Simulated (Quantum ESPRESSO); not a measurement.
# Band extrema and thermoelectric coefficients of MgO (Periclase), part 3 of 4

How do electrons and holes move in MgO (Periclase)? Find the band edges, their curvature and the transport coefficients against doping.

Quantum ESPRESSO 7.5; DFT PBEsol, scalar-relativistic, plane waves, PseudoDojo norm-conserving pseudopotentials.

So far, gap on the ground-state mesh (eV): step 2 (a first look on a coarse mesh) 4.63; step 3 (ground state) 4.63.

The database entry behind the starting cell differs from later determinations by our own check (about 0.1 % long), so it need not match the best structure at ambient conditions.

## 4. Bands over the whole zone

A mesh of 24×24×24 points at fixed density shows where the extrema lie and feeds the interpolation.

The input, nscf.in:

```
&CONTROL
  verbosity = 'high'
  calculation = 'nscf'
  prefix      = 'x'
  outdir      = './tmp'
  pseudo_dir  = './pseudo'
/
&SYSTEM
  nbnd = 16
  ibrav       = 0
  nat         = 2
  ntyp        = 2
  ecutwfc     = 84.0
  occupations = 'fixed'
/
&ELECTRONS
  diago_full_acc = .true.
  diago_thr_init = 1.0d-9
  conv_thr         = 1.0d-12
  mixing_beta      = 0.7
  electron_maxstep = 100
/
ATOMIC_SPECIES
 Mg     24.3050  Mg.upf
 O      15.9990  O.upf
CELL_PARAMETERS angstrom
     0.000000000    2.108500000    2.108500000
     2.108500000    0.000000000    2.108500000
     2.108500000    2.108500000    0.000000000
ATOMIC_POSITIONS crystal
 Mg     0.000000000   0.000000000   0.000000000
 O      0.500000000   0.500000000   0.500000000
K_POINTS automatic
 24 24 24 0 0 0
```

Run with:

```
$ OMP_NUM_THREADS=1 mpirun -n 8 pw.x -nk 8 -in nscf.in > nscf.out
```

The log of the run:

```text
[banner, memory and clock lines left out]
Program PWSCF v.7.5

     Atomic positions and unit cell read from directory:
     ./tmp/x.save/

     Message from routine setup:
     using ibrav=0 with symmetry is DISCOURAGED, use correct ibrav instead

     G-vector sticks info

     bravais-lattice index     =            0
     lattice parameter (alat)  =       5.6349  a.u.
     unit-cell volume          =     126.5166 (a.u.)^3
     number of atoms/cell      =            2
     number of atomic types    =            2
     number of electrons       =        16.00
     number of Kohn-Sham states=           16
     kinetic-energy cutoff     =      84.0000  Ry
     charge density cutoff     =     336.0000  Ry
     Exchange-correlation= PBESOL
                           (   1   4  10   8   0   0   0)

     celldm(1)=   5.634916  celldm(2)=   0.000000  celldm(3)=   0.000000
     celldm(4)=   0.000000  celldm(5)=   0.000000  celldm(6)=   0.000000

     crystal axes: (cart. coord. in units of alat)
               a(1) = (   0.000000   0.707107   0.707107 )
               a(2) = (   0.707107   0.000000   0.707107 )
               a(3) = (   0.707107   0.707107   0.000000 )

     reciprocal axes: (cart. coord. in units 2 pi/alat)
               b(1) = ( -0.707107  0.707107  0.707107 )
               b(2) = (  0.707107 -0.707107  0.707107 )
               b(3) = (  0.707107  0.707107 -0.707107 )

     PseudoPot. # 1 for Mg read from file:
     ./pseudo/Mg.upf
     Pseudo is Norm-conserving, Zval = 10.0
     Using radial grid of 1510 points,  4 beta functions with:
                l(1) =   0
                l(2) =   0
                l(3) =   1
                l(4) =   1

     PseudoPot. # 2 for O  read from file:
     ./pseudo/O.upf
     Pseudo is Norm-conserving + core correction, Zval =  6.0
     Using radial grid of  936 points,  5 beta functions with:
                l(1) =   0
                l(2) =   0
                l(3) =   1
                l(4) =   1
                l(5) =   2

     atomic species   valence    mass     pseudopotential
     Mg               10.00    24.30500     Mg( 1.00)
     O                 6.00    15.99900     O ( 1.00)

     48 Sym. Ops., with inversion, found

   Cartesian axes

     site n.     atom                  positions (alat units)
         1        Mg     tau(   1) = (   0.0000000   0.0000000   0.0000000  )
         2        O      tau(   2) = (   0.7071068   0.7071068   0.7071068  )

   Crystallographic axes

     site n.     atom                  positions (cryst. coord.)
         1        Mg     tau(   1) = (  0.0000000  0.0000000  0.0000000  )
         2        O      tau(   2) = (  0.5000000  0.5000000  0.5000000  )

     number of k points=   413
                       cart. coord. in units 2pi/alat
        k(    1) = (   0.0000000   0.0000000   0.0000000), wk =   0.0001447
        k(    2) = (   0.0294628   0.0294628  -0.0294628), wk =   0.0011574
        k(    3) = (   0.0589256   0.0589256  -0.0589256), wk =   0.0011574
        k(    4) = (   0.0883883   0.0883883  -0.0883883), wk =   0.0011574
        k(    5) = (   0.1178511   0.1178511  -0.1178511), wk =   0.0011574
        k(    6) = (   0.1473139   0.1473139  -0.1473139), wk =   0.0011574
        [...]

                       cryst. coord.
        k(    1) = (   0.0000000   0.0000000   0.0000000), wk =   0.0001447
        k(    2) = (   0.0000000   0.0000000   0.0416667), wk =   0.0011574
        k(    3) = (   0.0000000   0.0000000   0.0833333), wk =   0.0011574
        k(    4) = (   0.0000000   0.0000000   0.1250000), wk =   0.0011574
        k(    5) = (   0.0000000   0.0000000   0.1666667), wk =   0.0011574
        k(    6) = (  -0.0000000  -0.0000000   0.2083333), wk =   0.0011574
        [...]

     Dense  grid:    13323 G-vectors     FFT dimensions: (  36,  36,  36)

     Dynamical RAM for                 wfc:       0.40 MB

     Dynamical RAM for     wfc (w. buffer):       0.40 MB

     Dynamical RAM for           str. fact:       0.41 MB

     Dynamical RAM for           local pot:       0.00 MB

     Dynamical RAM for          nlocal pot:       0.53 MB

     Dynamical RAM for                qrad:       2.10 MB

     Dynamical RAM for          rho,v,vnew:       1.68 MB

     Dynamical RAM for           G-vectors:       0.86 MB

     Dynamical RAM for          h,s,v(r/c):       0.05 MB

     Dynamical RAM for          <psi|beta>:       0.01 MB

     Dynamical RAM for                 psi:       0.80 MB

     Dynamical RAM for                hpsi:       0.80 MB

     Dynamical RAM for      wfcinit/wfcrot:       0.81 MB

     The potential is recalculated from file :
     ./tmp/x.save/charge-density

     Starting wfcs are    9 randomized atomic wfcs +    7 random wfcs

     Band Structure Calculation
     Davidson diagonalization with overlap

     Computing kpt #:     1  of    52 on this pool

     Computing kpt #:     2  of    52 on this pool

     Computing kpt #:     3  of    52 on this pool

     Computing kpt #:     4  of    52 on this pool

     Computing kpt #:     5  of    52 on this pool

     Computing kpt #:     6  of    52 on this pool

     Computing kpt #:     7  of    52 on this pool

     Computing kpt #:     8  of    52 on this pool

     Computing kpt #:     9  of    52 on this pool

     Computing kpt #:    10  of    52 on this pool

     Computing kpt #:    11  of    52 on this pool

     Computing kpt #:    12  of    52 on this pool

     Computing kpt #:    13  of    52 on this pool

     Computing kpt #:    14  of    52 on this pool

     Computing kpt #:    15  of    52 on this pool

     Computing kpt #:    16  of    52 on this pool

[...]
Computing kpt #:    45  of    52 on this pool

     Computing kpt #:    46  of    52 on this pool

     Computing kpt #:    47  of    52 on this pool

     Computing kpt #:    48  of    52 on this pool

     Computing kpt #:    49  of    52 on this pool

     Computing kpt #:    50  of    52 on this pool

     Computing kpt #:    51  of    52 on this pool

     Computing kpt #:    52  of    52 on this pool

     ethr =  1.00E-09,  avg # of iterations = 23.9

     End of band structure calculation

          k = 0.0000 0.0000 0.0000 (  1639 PWs)   bands (ev):

   -64.0520 -30.9944 -30.9944 -30.9944  -9.2247   7.8930   7.8930   7.8930
    12.5236  23.6587  23.6587  23.6587  27.3545  29.4621  29.4621  31.9991

          k = 0.0295 0.0295-0.0295 (  1648 PWs)   bands (ev):

   -64.0519 -30.9959 -30.9945 -30.9945  -9.2052   7.7646   7.8811   7.8811
    12.6479  23.3399  23.7020  23.7020  27.7588  29.2633  29.2633  31.9871

          k = 0.0589 0.0589-0.0589 (  1654 PWs)   bands (ev):

   -64.0514 -31.0002 -30.9950 -30.9950  -9.1476   7.4184   7.8462   7.8462
    12.9804  22.6552  23.8252  23.8252  28.6571  28.8395  28.8395  31.9982

          k = 0.0884 0.0884-0.0884 (  1654 PWs)   bands (ev):

   -64.0507 -31.0072 -30.9957 -30.9957  -9.0544   6.9327   7.7915   7.7915
    13.4379  21.9155  24.0079  24.0079  28.4041  28.4041  29.5504  32.2298

     [... levels at further points cut ...]
          k =-0.7071 0.3536 0.0000 (  1628 PWs)   bands (ev):

   -64.0403 -31.0456 -31.0456 -31.0254  -7.5929   4.9326   4.9326   6.1195
    19.4002  19.4002  19.9472  23.2689  29.7331  29.7331  34.3467  36.9119

     highest occupied, lowest unoccupied level (ev):     7.8930   12.5236

     XML data file, pseudopotentials, collected wavefunctions
```

Wall time 9.6 s (8 MPI ranks of Arm Neoverse V2, shared host); peak memory 0.08 GiB.

This step gave:

- gap on the band mesh: 4.631 eV

## 5. Curvature at the band edges

The curvature is taken from levels at small steps around each extremum, in 13 directions and at two step lengths.

bands.in, as its differences from nscf.in of step 4:

```diff
@@ -2,3 +2,3 @@
   verbosity = 'high'
-  calculation = 'nscf'
+  calculation = 'bands'
   prefix      = 'x'
@@ -32,3 +32,12 @@
  O      0.500000000   0.500000000   0.500000000
-K_POINTS automatic
- 24 24 24 0 0 0
+K_POINTS crystal
+ 106
+   0.000000000  0.000000000  0.000000000 1
+   0.000000000  0.002684626  0.002684626 1
+   0.002684626  0.000000000  0.002684626 1
+   0.002684626  0.002684626  0.000000000 1
+   0.001898317  0.001898317  0.003796634 1
+  -0.001898317  0.001898317  0.000000000 1
+   0.001898317  0.003796634  0.001898317 1
+  -0.001898317  0.000000000  0.001898317 1
+      [... 98 more points cut here ...]
```

Run with:

```
$ OMP_NUM_THREADS=1 mpirun -n 8 pw.x -nk 8 -in bands.in > bands.out
```

The log of the run:

```text
[banner, memory and clock lines left out]
Program PWSCF v.7.5

     Atomic positions and unit cell read from directory:
     ./tmp/x.save/

     Message from routine setup:
     using ibrav=0 with symmetry is DISCOURAGED, use correct ibrav instead

     G-vector sticks info

     bravais-lattice index     =            0
     lattice parameter (alat)  =       5.6349  a.u.
     unit-cell volume          =     126.5166 (a.u.)^3
     number of atoms/cell      =            2
     number of atomic types    =            2
     number of electrons       =        16.00
     number of Kohn-Sham states=           16
     kinetic-energy cutoff     =      84.0000  Ry
     charge density cutoff     =     336.0000  Ry
     Exchange-correlation= PBESOL
                           (   1   4  10   8   0   0   0)

     celldm(1)=   5.634916  celldm(2)=   0.000000  celldm(3)=   0.000000
     celldm(4)=   0.000000  celldm(5)=   0.000000  celldm(6)=   0.000000

     crystal axes: (cart. coord. in units of alat)
               a(1) = (   0.000000   0.707107   0.707107 )
               a(2) = (   0.707107   0.000000   0.707107 )
               a(3) = (   0.707107   0.707107   0.000000 )

     reciprocal axes: (cart. coord. in units 2 pi/alat)
               b(1) = ( -0.707107  0.707107  0.707107 )
               b(2) = (  0.707107 -0.707107  0.707107 )
               b(3) = (  0.707107  0.707107 -0.707107 )

     PseudoPot. # 1 for Mg read from file:
     ./pseudo/Mg.upf
     Pseudo is Norm-conserving, Zval = 10.0
     Using radial grid of 1510 points,  4 beta functions with:
                l(1) =   0
                l(2) =   0
                l(3) =   1
                l(4) =   1

     PseudoPot. # 2 for O  read from file:
     ./pseudo/O.upf
     Pseudo is Norm-conserving + core correction, Zval =  6.0
     Using radial grid of  936 points,  5 beta functions with:
                l(1) =   0
                l(2) =   0
                l(3) =   1
                l(4) =   1
                l(5) =   2

     atomic species   valence    mass     pseudopotential
     Mg               10.00    24.30500     Mg( 1.00)
     O                 6.00    15.99900     O ( 1.00)

     48 Sym. Ops., with inversion, found

   Cartesian axes

     site n.     atom                  positions (alat units)
         1        Mg     tau(   1) = (   0.0000000   0.0000000   0.0000000  )
         2        O      tau(   2) = (   0.7071068   0.7071068   0.7071068  )

   Crystallographic axes

     site n.     atom                  positions (cryst. coord.)
         1        Mg     tau(   1) = (  0.0000000  0.0000000  0.0000000  )
         2        O      tau(   2) = (  0.5000000  0.5000000  0.5000000  )

     number of k points=   106
                       cart. coord. in units 2pi/alat
        k(    1) = (   0.0000000   0.0000000   0.0000000), wk =   0.0188679
        k(    2) = (   0.0037966  -0.0000000   0.0000000), wk =   0.0188679
        k(    3) = (  -0.0000000   0.0037966   0.0000000), wk =   0.0188679
        k(    4) = (   0.0000000  -0.0000000   0.0037966), wk =   0.0188679
        k(    5) = (   0.0026846   0.0026846  -0.0000000), wk =   0.0188679
        k(    6) = (   0.0026846  -0.0026846  -0.0000000), wk =   0.0188679
        [...]

                       cryst. coord.
        k(    1) = (   0.0000000   0.0000000   0.0000000), wk =   0.0188679
        k(    2) = (  -0.0000000   0.0026846   0.0026846), wk =   0.0188679
        k(    3) = (   0.0026846  -0.0000000   0.0026846), wk =   0.0188679
        k(    4) = (   0.0026846   0.0026846  -0.0000000), wk =   0.0188679
        k(    5) = (   0.0018983   0.0018983   0.0037966), wk =   0.0188679
        k(    6) = (  -0.0018983   0.0018983   0.0000000), wk =   0.0188679
        [...]

     Dense  grid:    13323 G-vectors     FFT dimensions: (  36,  36,  36)

     Dynamical RAM for                 wfc:       0.40 MB

     Dynamical RAM for     wfc (w. buffer):       0.40 MB

     Dynamical RAM for           str. fact:       0.41 MB

     Dynamical RAM for           local pot:       0.00 MB

     Dynamical RAM for          nlocal pot:       0.53 MB

     Dynamical RAM for                qrad:       2.10 MB

     Dynamical RAM for          rho,v,vnew:       1.68 MB

     Dynamical RAM for           G-vectors:       0.86 MB

     Dynamical RAM for          h,s,v(r/c):       0.05 MB

     Dynamical RAM for          <psi|beta>:       0.01 MB

     Dynamical RAM for                 psi:       0.80 MB

     Dynamical RAM for                hpsi:       0.80 MB

     Dynamical RAM for      wfcinit/wfcrot:       0.81 MB

     The potential is recalculated from file :
     ./tmp/x.save/charge-density

     Starting wfcs are    9 randomized atomic wfcs +    7 random wfcs

     Band Structure Calculation
     Davidson diagonalization with overlap

     Computing kpt #:     1  of    14 on this pool

     Computing kpt #:     2  of    14 on this pool

     Computing kpt #:     3  of    14 on this pool

     Computing kpt #:     4  of    14 on this pool

     Computing kpt #:     5  of    14 on this pool

     Computing kpt #:     6  of    14 on this pool

     Computing kpt #:     7  of    14 on this pool

     Computing kpt #:     8  of    14 on this pool

     Computing kpt #:     9  of    14 on this pool

     Computing kpt #:    10  of    14 on this pool

     Computing kpt #:    11  of    14 on this pool

     Computing kpt #:    12  of    14 on this pool

     Computing kpt #:    13  of    14 on this pool

     Computing kpt #:    14  of    14 on this pool

     ethr =  1.00E-09,  avg # of iterations = 31.0

     End of band structure calculation

          k = 0.0000 0.0000 0.0000 (  1639 PWs)   bands (ev):

   -64.0520 -30.9944 -30.9944 -30.9944  -9.2247   7.8930   7.8930   7.8930
    12.5236  23.6587  23.6587  23.6587  27.3545  29.4621  29.4621  31.9991

          k = 0.0038-0.0000 0.0000 (  1639 PWs)   bands (ev):

   -64.0520 -30.9944 -30.9944 -30.9944  -9.2246   7.8924   7.8929   7.8929
    12.5243  23.6568  23.6590  23.6590  27.3570  29.4594  29.4624  31.9995

          k =-0.0000 0.0038 0.0000 (  1639 PWs)   bands (ev):

   -64.0520 -30.9944 -30.9944 -30.9944  -9.2246   7.8924   7.8929   7.8929
    12.5243  23.6568  23.6590  23.6590  27.3570  29.4594  29.4624  31.9995

          k = 0.0000-0.0000 0.0038 (  1639 PWs)   bands (ev):

   -64.0520 -30.9944 -30.9944 -30.9944  -9.2246   7.8924   7.8929   7.8929
    12.5243  23.6568  23.6590  23.6590  27.3570  29.4594  29.4624  31.9995

     [... levels at further points cut ...]
          k = 0.0082-0.0082-0.0082 (  1639 PWs)   bands (ev):

   -64.0520 -30.9945 -30.9944 -30.9944  -9.2232   7.8827   7.8921   7.8921
    12.5336  23.6312  23.6622  23.6622  27.3889  29.4450  29.4450  31.9980

     XML data file, pseudopotentials, collected wavefunctions
```

It took 3.2 s on 8 MPI ranks; peak memory 0.09 GiB.

Numbers from this step:

| Quantity | Value |
| --- | --- |
| gap | 4.631 eV |
| least direct gap at the extrema | 4.631 eV |

Principal masses from central differences at 0.008 and 0.03 1/Å; none where several bands meet, where no mass tensor could be fitted or where the gap at the point is too small for a parabola; 0.04 and 0.08 1/Å away from Γ, extrapolated to zero step, since the plane-wave count jumps with k. Band extrema:

| band | point | k1 | k2 | k3 | valleys in the zone | degeneracy | E - E_VBM (eV) | direct gap there (eV) | m1 (m_e) | m2 (m_e) | m3 (m_e) | DOS mass of one valley (m_e) | conductivity mass (m_e) | non-parabolicity (1/eV) |
| --- | --- | --- | --- | --- | --- | --- | --- | --- | --- | --- | --- | --- | --- | --- |
| conduction | Γ | 0 | 0 | 0 | 1 | 1 | 4.631 | 4.631 | 0.343 | 0.343 | 0.343 | 0.343 | 0.343 | - |
| valence | Γ | 0 | 0 | 0 | 1 | 3 | 0 | 4.631 | - | - | - | - | - | - |

Cartesian directions of the cell. Directional masses, by row:

| band | point | branch from the edge | offset from the edge (eV) | m along 100 (m_e) | m along 010 (m_e) | m along 001 (m_e) | m along 110 (m_e) | m along 101 (m_e) | m along 011 (m_e) | m along 111 (m_e) |
| --- | --- | --- | --- | --- | --- | --- | --- | --- | --- | --- |
| conduction | Γ | 1 | 0 | 0.343 | 0.343 | 0.343 | 0.343 | 0.343 | 0.343 | 0.343 |
| valence | Γ | 1 | 0 | 2.1 | 2.1 | 2.1 | 5.83 | 5.83 | 5.83 | 3.66 |
| valence | Γ | 2 | 0 | 2.1 | 2.1 | 2.1 | 2.09 | 2.09 | 2.09 | 3.66 |
| valence | Γ | 3 | 0 | 0.385 | 0.385 | 0.385 | 0.345 | 0.345 | 0.345 | 0.333 |

Band alignment, in eV, zero at the valence-band maximum:

|  | energy (eV) |
| --- | --- |
| conduction Γ | 4.63 |
| valence Γ | 0.00 |
| valence Γ | 0.00 |
| valence Γ | 0.00 |

The refined gap is 4.631 eV, within a few meV of the value on the ground-state mesh. The valence top is threefold here, which spin–orbit coupling would split.

[end of part 3 of 4]

[Launcher and loader lines and one remark on files are left out of these logs.]

[Logs are printed without paths, hosts, clocks, repeated set-up lines and the standing remarks that a program may print on its own settings, such as how far it seeks lower states.]

[Hosts, paths, dates, database ids (printed as entryN), source tags and the programs' standing remarks are cut or masked in the printed files.]
